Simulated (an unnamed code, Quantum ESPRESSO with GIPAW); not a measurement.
# From a field gradient to a quadrupolar line: 91Zr in Rb2ZrF6

A plane-wave PAW calculation (PBEsol, the unnamed code) gives this electric field gradient, in 10²¹ V/m² and Cartesian axes, at one Zr site of Rb2ZrF6 (atom 1; ZrF6; site symmetry -3m):

```
     -2.2257        0.0000        0.0000
      0.0000       -2.2257        0.0000
      0.0000        0.0000        4.4514
```

91Zr has spin 5/2, Q = -0.176 barn and |γ|/2π = 3.9748 MHz/T. The cell is the P-3m1 form of a database entry, atoms relaxed, static and at 0 K. The PAW files were made for PBE.

**Task.** Find C_Q, η_Q and ν_Q, and the shift and width of the central transition under fast MAS at 14.1 T and 16.4 T.

1. The tensor is symmetric and traceless. Its eigenvalues, ordered by size, are V_xx = -2.2257, V_yy = -2.2257 and V_zz = 4.4514.

2. η_Q = (V_xx − V_yy)/V_zz = 0.000.

3. C_Q = eQV_zz/h. One unit of 10²¹ V/m² with one barn gives 24.18 MHz, so C_Q = 24.18 × −0.176 × 4.4514 = -18.944 MHz. A spectrum shows its size, not its sign.

4. ν_Q = 3C_Q/[2I(2I−1)] = 2.842 MHz in size, and P_Q = |C_Q|√(1 + η²/3) = 18.944 MHz.

5. The resonances lie at ν0 = 56.04 and 65.19 MHz, so ν_Q/ν0 is 0.051 at most and second order holds. The centre of gravity moves by δ_Q = −(3/40)(P_Q/ν0)² F × 10⁶ ppm, with F = [I(I+1) − 3/4]/[I²(2I−1)²] = 0.08: -686 ppm at 14.1 T and -507 ppm at 16.4 T.

6. Summing the second-order term over orientations gives a full width of 1469 ppm (82 kHz) and 1086 ppm (71 kHz). In ppm both fall as 1/B²: (14.1/16.4)² = 0.739. The spinning rate must pass the static width for this shape to show cleanly.

The run (unnamed code, SCF and fields at the nuclei, PBEsol, Rb2ZrF6, 9 atoms, k-mesh 3×3×4, cutoff 420 eV) took 1.5 s on 4 threads of Arm Neoverse V1, shared host.

[Banner, clock, file and message-heading lines were taken out of the pw.x and gipaw.x logs.]

[Logs are printed without paths, hosts, clocks, repeated set-up lines and the standing remarks that a program may print on its own settings, such as how far it seeks lower states.]

[Hosts, paths, dates, database ids (printed as entryN), source tags and the programs' standing remarks are cut or masked in the printed files.]

[This study's Quantum ESPRESSO runs used a patched development version (8.0dev).]
